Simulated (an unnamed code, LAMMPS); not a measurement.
# Amorphous 75SiO2-25GeO2 (mol %) (96 atoms) under strain

Aim: relax amorphous 75SiO2-25GeO2 (mol %) (96 atoms), then change its volume and shape to read moduli from the stress.

Program: the unnamed code. Level of theory: Kohn-Sham DFT, PBE, PAW (set soft_2), plane waves. Results are calculated unless marked as measured.

## 1. The starting structure

The cell holds 96 atoms: 24 Si, 8 Ge and 64 O. Its edges and angles: a = 11.368 Å, b = 11.368 Å, c = 11.368 Å, α = 90.0°, β = 90.0°, γ = 90.0°. 96 atoms (24 Si, 8 Ge, 64 O) placed at random at 2.58 g/cm³, melted at 5000 K for 10 ps at fixed volume with the Morse and Coulomb pair potential with partial charges (Pedone, Malavasi, Menziani, Cormack and Segre, J. Phys. Chem. B 110, 11780 (2006)). Quenched from 5000 K to 300 K at 50 K/ps and fixed volume, held 5 ps, then minimised at fixed cell.

What the set-up can't give: The quench rate of 50 K/ps is orders of magnitude faster than experiment, which tends to freeze in extra defects. The network of bonds at the start is that of the classical potential that made the cell, and needn't be the one that DFT or experiment would give. The Brillouin zone is sampled at Γ only.

## 2. Single point at the start

A single point comes first, to see the forces before anything moves.

input.yaml reads:

```yaml
crystal:
  lattice:
    - [11.3683, 0.0, 0.0]
    - [0.0, 11.3683, 0.0]
    - [0.0, 0.0, 11.3683]
  atoms:
    - { symbol: Si, position: [0.11292, 0.8444, 0.58818] }
    - { symbol: Si, position: [0.63178, 0.48784, 0.96342] }
    - { symbol: Si, position: [0.31906, 0.20093, 0.05363] }
    - { symbol: Si, position: [0.28807, 0.68816, 0.00792] }
    - { symbol: Si, position: [0.88235, 0.60088, 0.30929] }
    - { symbol: Si, position: [0.44333, 0.96147, 0.62015] }
    - { symbol: Si, position: [0.57982, 0.26554, 0.37878] }
    - { symbol: Si, position: [0.1005, 0.1887, 0.37531] }
    - { symbol: Si, position: [0.72945, 0.88997, 0.89282] }
    - { symbol: Si, position: [0.97362, 0.99554, 0.22075] }
    - { symbol: Si, position: [0.0494, 0.74338, 0.14914] }
    - { symbol: Si, position: [0.28302, 0.42506, 0.66655] }
    - { symbol: Si, position: [0.85821, 0.34394, 0.409] }
    - { symbol: Si, position: [0.04502, 0.14499, 0.99893] }
    - { symbol: Si, position: [0.53165, 0.39719, 0.61556] }
    - { symbol: Si, position: [0.65391, 0.65148, 0.17946] }
    - { symbol: Si, position: [0.32429, 0.35034, 0.26732] }
    - { symbol: Si, position: [0.47048, 0.81278, 0.83856] }
    - { symbol: Si, position: [0.71865, 0.0059, 0.63973] }
    - { symbol: Si, position: [0.25423, 0.16425, 0.59873] }
    - { symbol: Si, position: [0.06506, 0.0772, 0.73957] }
    - { symbol: Si, position: [0.32244, 0.85425, 0.40921] }
    - { symbol: Si, position: [0.43532, 0.33326, 0.85908] }
    - { symbol: Si, position: [0.71865, 0.92774, 0.15484] }
    - { symbol: Ge, position: [0.387, 0.61552, 0.26052] }
    - { symbol: Ge, position: [0.8654, 0.3686, 0.94206] }
    - { symbol: Ge, position: [0.90632, 0.66429, 0.91476] }
    - { symbol: Ge, position: [0.65131, 0.62224, 0.71275] }
    - { symbol: Ge, position: [0.84662, 0.25055, 0.66882] }
    - { symbol: Ge, position: [0.14934, 0.63809, 0.76124] }
    - { symbol: Ge, position: [0.47193, 0.04447, 0.24986] }
    - { symbol: Ge, position: [0.84007, 0.77652, 0.53339] }
    - { symbol: O, position: [0.31538, 0.32402, 0.12832] }
    - { symbol: O, position: [0.41358, 0.86697, 0.51937] }
    - { symbol: O, position: [0.97202, 0.16589, 0.68159] }
    - { symbol: O, position: [0.79496, 0.76359, 0.88352] }
    - { symbol: O, position: [0.03011, 0.86801, 0.20909] }
    - { symbol: O, position: [0.00156, 0.64523, 0.2434] }
    - { symbol: O, position: [0.38761, 0.11508, 0.1443] }
    - { symbol: O, position: [0.72309, 0.29864, 0.3591] }
    - { symbol: O, position: [0.54015, 0.62926, 0.26291] }
    - { symbol: O, position: [0.37161, 0.95522, 0.32071] }
    - { symbol: O, position: [0.31846, 0.38865, 0.80167] }
    - { symbol: O, position: [0.97842, 0.26608, 0.38248] }
    - { symbol: O, position: [0.83783, 0.69916, 0.40338] }
    - { symbol: O, position: [0.75677, 0.94711, 0.01794] }
    - { symbol: O, position: [0.41362, 0.90477, 0.74721] }
    - { symbol: O, position: [0.74834, 0.14155, 0.63316] }
    - { symbol: O, position: [0.31936, 0.48599, 0.30008] }
    - { symbol: O, position: [0.35917, 0.62322, 0.1101] }
    - { symbol: O, position: [0.1963, 0.87071, 0.47538] }
    - { symbol: O, position: [0.68175, 0.54834, 0.84321] }
    - { symbol: O, position: [0.52914, 0.70457, 0.75851] }
    - { symbol: O, position: [0.83089, 0.97162, 0.23313] }
    - { symbol: O, position: [0.98981, 0.7859, 0.55444] }
    - { symbol: O, position: [0.90678, 0.51477, 0.94568] }
    - { symbol: O, position: [0.46448, 0.32068, 0.30276] }
    - { symbol: O, position: [0.77394, 0.5906, 0.21908] }
    - { symbol: O, position: [0.83701, 0.32139, 0.79998] }
    - { symbol: O, position: [0.75581, 0.96337, 0.77462] }
    - { symbol: O, position: [0.18445, 0.75514, 0.67314] }
    - { symbol: O, position: [0.5153, 0.3201, 0.73781] }
    - { symbol: O, position: [0.72567, 0.38697, 0.00189] }
    - { symbol: O, position: [0.07765, 0.95689, 0.66843] }
    - { symbol: O, position: [0.99091, 0.06798, 0.10072] }
    - { symbol: O, position: [0.36518, 0.07811, 0.59093] }
    - { symbol: O, position: [0.59413, 0.98549, 0.18347] }
    - { symbol: O, position: [0.21512, 0.26633, 0.31918] }
    - { symbol: O, position: [0.8887, 0.47351, 0.36659] }
    - { symbol: O, position: [0.84769, 0.33938, 0.54906] }
    - { symbol: O, position: [0.22512, 0.62946, 0.89352] }
    - { symbol: O, position: [0.03546, 0.07382, 0.87606] }
    - { symbol: O, position: [0.54635, 0.13092, 0.35371] }
    - { symbol: O, position: [0.05003, 0.07381, 0.31001] }
    - { symbol: O, position: [0.27174, 0.30333, 0.59776] }
    - { symbol: O, position: [0.17795, 0.73728, 0.08856] }
    - { symbol: O, position: [0.50938, 0.42695, 0.93329] }
    - { symbol: O, position: [0.15946, 0.14451, 0.49584] }
    [... 12 atom lines left out ...]
    - { symbol: O, position: [0.96139, 0.72885, 0.03956] }
    - { symbol: O, position: [0.18463, 0.16667, 0.02564] }
    - { symbol: O, position: [0.38121, 0.77404, 0.94005] }
    - { symbol: O, position: [0.55253, 0.31494, 0.50751] }
    - { symbol: O, position: [0.19263, 0.13694, 0.72273] }
    - { symbol: O, position: [0.62363, 0.4997, 0.62802] }
kpoints:
  mp_grid: { grid: [1, 1, 1] }
hamiltonian:
  xc: pbe
scf:
  occupations: { method: gaussian, width: 0.05 }
output:
  forces: true
```

Run with:

```sh
> dft run input.yaml --threads 4 --pin off --max-ram 8192MiB --backend cpu --events-out ev --progress --plain --runs-dir out
```

Numbers of over 12 decimals in the logs are rounded to 6 here.

The program printed:

```text
[...]
Pseudopotentials: kind: paw
Pseudopotential: Si, paw, valence charge 4, recommended cutoff 420 eV (normal), Si.paw
Pseudopotential: Ge, paw, valence charge 14, recommended cutoff 420 eV (normal), Ge.paw
Pseudopotential: O, paw, valence charge 6, recommended cutoff 420 eV (normal), O.paw
[... 5 lines on functional and potentials left out ...]
Crystal: 96 atoms, lattice volume = 1469.219 Å³
Basis set: ecut = 420 eV, 28545 PW (Γ), exchange–correlation on 160×160×160 points (8 copies of the dense FFT grid, shifted against one another)
Bands: 392, of which v1, the nominal top of the filled ones, is band 296 counted from 1 (295 counted from 0)
Symmetry: 1 space group operations
Space group: P1 (ITA 1), of the structure as read, at distance tolerance 1.1e-4 Å
k-points: 1
[... 7 lines on functional and potentials left out ...]
Initial density: superposition of atomic densities (neutral atoms: chi_scale 0, normalization atom), corrected by the library's trained network
Initial wavefunctions: pseudopotential atomic-orbital guess
[...]
SCF iter   1: F=—  HF=-86002.617035 eV  |F-HF|=—  |Δ(HF+E_count)|=         —  Δρ=2.23e-3  dr2=8.57e-2  ethr=1.77e-3  ⟨swp⟩=5.0  Hψ=1681  notcnv=0  defer=87
preconditioner: auto → Resta (q_TF=auto, 2.345 Å⁻¹)  ε∞=2.7  [insulator: Δε(μ)=3.821 eV  Ē_g=18.141 eV  σ=0.050 eV  W_gap=1.00  n_scr=304 (ndim 8)  ℏωp=23.6 eV  f_vac=0.262  D(μ)=0.00/eV (n_scr^D=0)  ε∞_Penn≈2.7]
SCF iter   2: F=—  HF=-86002.615747 eV  |F-HF|=—  |Δ(HF+E_count)|=   1.29e-3  Δρ=1.09e-3  dr2=1.68e-2  ethr=1.45e-5  ⟨swp⟩=2.0  Hψ=628  notcnv=0  defer=88
SCF iter   3: F=—  HF=-86002.617144 eV  |F-HF|=—  |Δ(HF+E_count)|=   1.40e-3  Δρ=4.54e-4  dr2=4.01e-3  ethr=2.84e-6  ⟨swp⟩=2.0  Hψ=495  notcnv=0  defer=39
automatic band count: iteration 3 solves 343 bands in place of 392: the levels show a gap, and the empty bands left out lie too high to hold charge; the band table lists the bands solved (type scf.n_extra_bands for more)
SCF iter   4: F=—  HF=-86002.617017 eV  |F-HF|=—  |Δ(HF+E_count)|=   1.27e-4  Δρ=1.40e-4  dr2=3.60e-4  ethr=6.77e-7  ⟨swp⟩=2.0  Hψ=563  notcnv=0  defer=39
SCF iter   5: F=—  HF=-86002.616977 eV  |F-HF|=—  |Δ(HF+E_count)|=   4.01e-5  Δρ=9.10e-5  dr2=1.05e-4  ethr=6.07e-8  ⟨swp⟩=2.0  Hψ=588  notcnv=0  defer=39
SCF iter   6: F=—  HF=-86002.616977 eV  |F-HF|=—  |Δ(HF+E_count)|=   4.20e-7  Δρ=2.25e-5  dr2=7.43e-6  ethr=1.77e-8  ⟨swp⟩=2.0  Hψ=576  notcnv=0  defer=39
SCF iter   7: F=—  HF=-86002.614425 eV  |F-HF|=—  |Δ(HF+E_count)|=   2.55e-3  Δρ=1.10e-5  dr2=1.60e-6  ethr=1.26e-9  ⟨swp⟩=2.0  Hψ=639  notcnv=0  defer=42
SCF iter   8: F=—  HF=-86002.614425 eV  |F-HF|=—  |Δ(HF+E_count)|=   1.74e-8  Δρ=3.47e-6  dr2=1.69e-7  ethr=2.70e-10  ⟨swp⟩=2.0  Hψ=595  notcnv=0  defer=42
SCF iter   9: F=-86002.614425 eV  HF=-86002.614425 eV  |F-HF|=1.76e-8  |Δ(HF+E_count)|=   2.09e-8  Δρ=1.65e-6  dr2=3.48e-8  ethr=1.69e-11  ⟨swp⟩=4.0  Hψ=1121  notcnv=0
SCF 1 converged in 9 iterations: F = -86002.614425 eV  dr2 = 3.48e-8
[...]
SCF converged after 9 iterations
Free energy (F): -86002.614425 eV
Harris-Foulkes:  -86002.614425 eV  (|F-HF|=1.76e-8)
Internal energy: -86002.614425 eV  (E = F + TS)
E sigma→0 (E₀):  -86002.614425 eV
Fermi energy:    3.633108 eV
--- Per-component energies (eV) ---
[...]
Σ components = -86002.614425   (vs F -86002.614425, Δ=0.00e0)
--- Forces (eV/Å), atoms counted from 1 ---
  atom   1  Si    -0.18800228     0.19979404     0.89350367
  atom   2  Si     0.81732735    -0.02633441    -1.59181070
  atom   3  Si     0.05496022     0.98901583     1.20202626
  atom   4  Si    -1.06777974     0.55540938    -0.46161692
[...]
atom  96  O      1.47520776     0.34242035    -1.29825424
  max |Σ_I F_I| component: 5.65e-5 eV/Å
```

Run time: 15 s. Hardware: 4 threads of Intel Xeon Platinum 8488C (Sapphire Rapids), shared host; peak memory 2 GiB; 36 s of CPU time.

The column dr2 measures how far the density is from self-consistency, as an energy; F and HF (Harris–Foulkes) agree once it is small.

The r.m.s. force at the start is 0.79 eV/Å.

## 3. Cell and atoms relaxed

Cell and atoms are freed together, to release stress as well as forces.

input.yaml reads:

```yaml
crystal:
  lattice:
    - [11.3683, 0.0, 0.0]
    - [0.0, 11.3683, 0.0]
    - [0.0, 0.0, 11.3683]
  atoms:
    [... the 96 atom lines of step 2 ...]
kpoints:
  mp_grid: { grid: [1, 1, 1] }
hamiltonian:
  xc: pbe
scf:
  occupations: { method: gaussian, width: 0.05 }
output:
  forces: true
relax:
  f_tol: 0.05
  max_steps: 150
  cell: {}
```

The program printed:

```text
[...]
Crystal: 96 atoms, lattice volume = 1469.219 Å³
Basis set: ecut = 420 eV, 28545 PW (Γ), exchange–correlation on 160×160×160 points (8 copies of the dense FFT grid, shifted against one another)
Bands: 392, of which v1, the nominal top of the filled ones, is band 296 counted from 1 (295 counted from 0)
Symmetry: 1 space group operations
[...]
k-points: 1
[...]
SCF iter   1: F=—  HF=-86002.617036 eV  |F-HF|=—  |Δ(HF+E_count)|=         —  Δρ=2.23e-3  dr2=8.57e-2  ethr=1.77e-3  ⟨swp⟩=5.0  Hψ=1681  notcnv=0  defer=87
[...]
SCF iter   8: F=—  HF=-86002.614425 eV  |F-HF|=—  |Δ(HF+E_count)|=   1.05e-8  Δρ=3.48e-6  dr2=1.70e-7  ethr=2.75e-10  ⟨swp⟩=2.0  Hψ=595  notcnv=0  defer=91
SCF iter   9: F=-86002.614425 eV  HF=-86002.614425 eV  |F-HF|=1.75e-8  |Δ(HF+E_count)|=   2.18e-8  Δρ=1.65e-6  dr2=3.49e-8  ethr=1.69e-11  ⟨swp⟩=4.0  Hψ=1154  notcnv=0
SCF 1 converged in 9 iterations: F = -86002.614425 eV  dr2 = 3.49e-8
[...]
relax step   1: F+E_penalty+E_count = -86002.61442485 eV  Δ(F+E_penalty+E_count) = +0.000e0 eV  max|allowed force component| = 2.914e0 eV/Å  Δτ_max = 0.0000 Å  P = +3.976 GPa  Ω = 1469.219 Å³  (9 SCF iters, dr2 threshold 1.00e-7 eV, accepted)
[... from here on, the SCF cycles and remarks between the steps are left out ...]
relax step   2: F+E_penalty+E_count = -86004.81899483 eV  Δ(F+E_penalty+E_count) = -2.205e0 eV  max|allowed force component| = 1.960e0 eV/Å  Δτ_max = 0.0674 Å  P = +2.040 GPa  Ω = 1479.772 Å³  energy of the carried Pulay correction = -3.598e-2 eV  (7 SCF iters, dr2 threshold 9.60e-6 eV, accepted)
relax step   3: F+E_penalty+E_count = -86007.41623804 eV  Δ(F+E_penalty+E_count) = -2.597e0 eV  max|allowed force component| = 5.648e-1 eV/Å  Δτ_max = 0.1966 Å  P = -0.298 GPa  Ω = 1461.417 Å³  energy of the carried Pulay correction = +2.676e-2 eV  (8 SCF iters, dr2 threshold 9.60e-6 eV, accepted)
relax step   4: F+E_penalty+E_count = -86008.05343399 eV  Δ(F+E_penalty+E_count) = -6.372e-1 eV  max|allowed force component| = 1.837e-1 eV/Å  Δτ_max = 0.2000 Å  P = -0.127 GPa  Ω = 1437.346 Å³  energy of the carried Pulay correction = +1.102e-1 eV  (8 SCF iters, dr2 threshold 9.60e-6 eV, accepted)
relax step   5: F+E_penalty+E_count = -86008.18702738 eV  Δ(F+E_penalty+E_count) = -1.336e-1 eV  max|allowed force component| = 2.391e-1 eV/Å  Δτ_max = 0.2000 Å  P = +0.075 GPa  Ω = 1427.881 Å³  energy of the carried Pulay correction = +1.435e-1 eV  (8 SCF iters, dr2 threshold 2.11e-6 eV, accepted)
relax step   6: F+E_penalty+E_count = -86008.20760389 eV  Δ(F+E_penalty+E_count) = -2.058e-2 eV  max|allowed force component| = 1.724e-1 eV/Å  Δτ_max = 0.2000 Å  P = -0.030 GPa  Ω = 1427.419 Å³  energy of the carried Pulay correction = +1.451e-1 eV  (8 SCF iters, dr2 threshold 3.57e-6 eV, accepted)
relax step   7: F+E_penalty+E_count = -86008.22502531 eV  Δ(F+E_penalty+E_count) = -1.742e-2 eV  max|allowed force component| = 1.071e-1 eV/Å  Δτ_max = 0.2000 Å  P = -0.015 GPa  Ω = 1426.364 Å³  energy of the carried Pulay correction = +1.488e-1 eV  (8 SCF iters, dr2 threshold 1.86e-6 eV, accepted)
relax step   8: F+E_penalty+E_count = -86008.22418255 eV  Δ(F+E_penalty+E_count) = +8.428e-4 eV  max|allowed force component| = 3.068e-1 eV/Å  Δτ_max = 0.1951 Å  P = -0.306 GPa  Ω = 1425.776 Å³  energy of the carried Pulay correction = +1.509e-1 eV  (8 SCF iters, dr2 threshold 7.17e-7 eV, rejected (line search))
relax step   9: F+E_penalty+E_count = -86008.24059514 eV  Δ(F+E_penalty+E_count) = -1.557e-2 eV  max|allowed force component| = 7.159e-2 eV/Å  Δτ_max = 0.0976 Å  P = -0.001 GPa  Ω = 1425.545 Å³  energy of the carried Pulay correction = +1.517e-1 eV  (12 SCF iters, accepted)
relax step  10: F+E_penalty+E_count = -86008.25282652 eV  Δ(F+E_penalty+E_count) = -1.223e-2 eV  max|allowed force component| = 7.435e-2 eV/Å  Δτ_max = 0.0962 Å  P = -0.039 GPa  Ω = 1425.158 Å³  energy of the carried Pulay correction = +1.530e-1 eV  (7 SCF iters, dr2 threshold 3.20e-7 eV, accepted)
relax step  11: F+E_penalty+E_count = -86008.26830387 eV  Δ(F+E_penalty+E_count) = -1.548e-2 eV  max|allowed force component| = 9.394e-2 eV/Å  Δτ_max = 0.1455 Å  P = -0.042 GPa  Ω = 1423.923 Å³  energy of the carried Pulay correction = +1.574e-1 eV  (8 SCF iters, dr2 threshold 3.46e-7 eV, accepted)
relax step  12: F+E_penalty+E_count = -86008.28143822 eV  Δ(F+E_penalty+E_count) = -1.313e-2 eV  max|allowed force component| = 3.229e-2 eV/Å  Δτ_max = 0.0791 Å  P = -0.011 GPa  Ω = 1422.948 Å³  energy of the carried Pulay correction = +1.608e-1 eV  (7 SCF iters, dr2 threshold 5.52e-7 eV, accepted)
relax step  13: F+E_penalty+E_count = -86008.23007627 eV  Δ(F+E_penalty+E_count) = +5.136e-2 eV  max|allowed force component| = 3.120e-2 eV/Å  Δτ_max = 0.0000 Å  P = -0.127 GPa  Ω = 1422.948 Å³  stress off target by 3.23e-1 GPa  SCF on the basis re-selected at this cell (its energy is not comparable with the rows above)  (8 SCF iters)
relax step  14: F+E_penalty+E_count = -86008.25543686 eV  Δ(F+E_penalty+E_count) = -2.536e-2 eV  max|allowed force component| = 3.035e-2 eV/Å  Δτ_max = 0.0678 Å  P = +0.069 GPa  Ω = 1417.466 Å³  energy of the carried Pulay correction = +1.798e-2 eV  (8 SCF iters, dr2 threshold 2.60e-7 eV, accepted)
relax step  15: F+E_penalty+E_count = -86008.25322312 eV  Δ(F+E_penalty+E_count) = +2.214e-3 eV  max|allowed force component| = 1.139e-2 eV/Å  Δτ_max = 0.0194 Å  P = -0.001 GPa  Ω = 1418.937 Å³  energy of the carried Pulay correction = +1.318e-2 eV  (8 SCF iters, dr2 threshold 8.73e-8 eV, accepted)
relax step  16: F+E_penalty+E_count = -86008.23823730 eV  Δ(F+E_penalty+E_count) = +1.499e-2 eV  max|allowed force component| = 1.125e-2 eV/Å  Δτ_max = 0.0000 Å  P = -0.012 GPa  Ω = 1418.937 Å³  stress off target by 3.70e-2 GPa  SCF on the basis re-selected at this cell (its energy is not comparable with the rows above)  (6 SCF iters)
[...]
SCF converged after 6 iterations
Free energy (F): -86008.238237 eV
[...]
Internal energy: -86008.238237 eV  (E = F + TS)
E sigma→0 (E₀):  -86008.238237 eV
Fermi energy:    3.673740 eV
[...]
Σ components = -86008.238237   (vs F -86008.238237, Δ=0.00e0)
--- Forces (eV/Å), atoms counted from 1 ---
  atom   1  Si    -0.00143379     0.00104270    -0.00054546
  atom   2  Si    -0.00160368     0.00035878    -0.00034368
  atom   3  Si     0.00835231    -0.00011474     0.00037897
  atom   4  Si     0.00266153    -0.00387685     0.00312619
[...]
atom  96  O     -0.00096680     0.00211005     0.00342773
  max |Σ_I F_I| component: 7.15e-6 eV/Å
--- Stress (GPa, compression-positive) ---
       -0.035371      -0.000385       0.008584
       -0.000384      -0.011255      -0.008784
        0.008584      -0.008784       0.009549
  P = ⅓ Tr σ = -0.0124 GPa (-0.124 kbar)
--- Relaxed structure (14 steps of the walk, 13 accepted, 2 SCFs on fresh bases) ---
  F+E_penalty+E_count = -86008.23823730 eV   max|allowed force component| = 1.125e-2 eV/Å   (the final SCF, on the basis selected at the relaxed cell)
  cell:  # Å, volume = 1418.9374 Å³
    - [10.853343, 0.00255155, 0.175118]
    - [0.00255155, 11.334624, -0.111379]
    - [0.175118, -0.111379, 11.538257]
  atoms:
    - { symbol: Si, position: [0.118539, 0.822019, 0.603919] }
    - { symbol: Si, position: [0.636484, 0.484315, 0.953317] }
    - { symbol: Si, position: [0.333971, 0.205931, 0.051332] }
    - { symbol: Si, position: [0.277943, 0.691754, 0.000900108] }
[...]
- { symbol: O, position: [0.626581, 0.510633, 0.610679] }
```

It took 2.6 min on 4 threads; peak memory 2.1 GiB; 9.5 min of CPU time.

The relaxation converged after 14 steps, with a largest force component of 0.011 eV/Å.

(Continued in part 2 of 3.)

[Logs are printed without paths, hosts, clocks, repeated set-up lines and the standing remarks that a program may print on its own settings, such as how far it seeks lower states.]

[Hosts, paths, dates, database ids (printed as entryN), source tags and the programs' standing remarks are cut or masked in the printed files.]
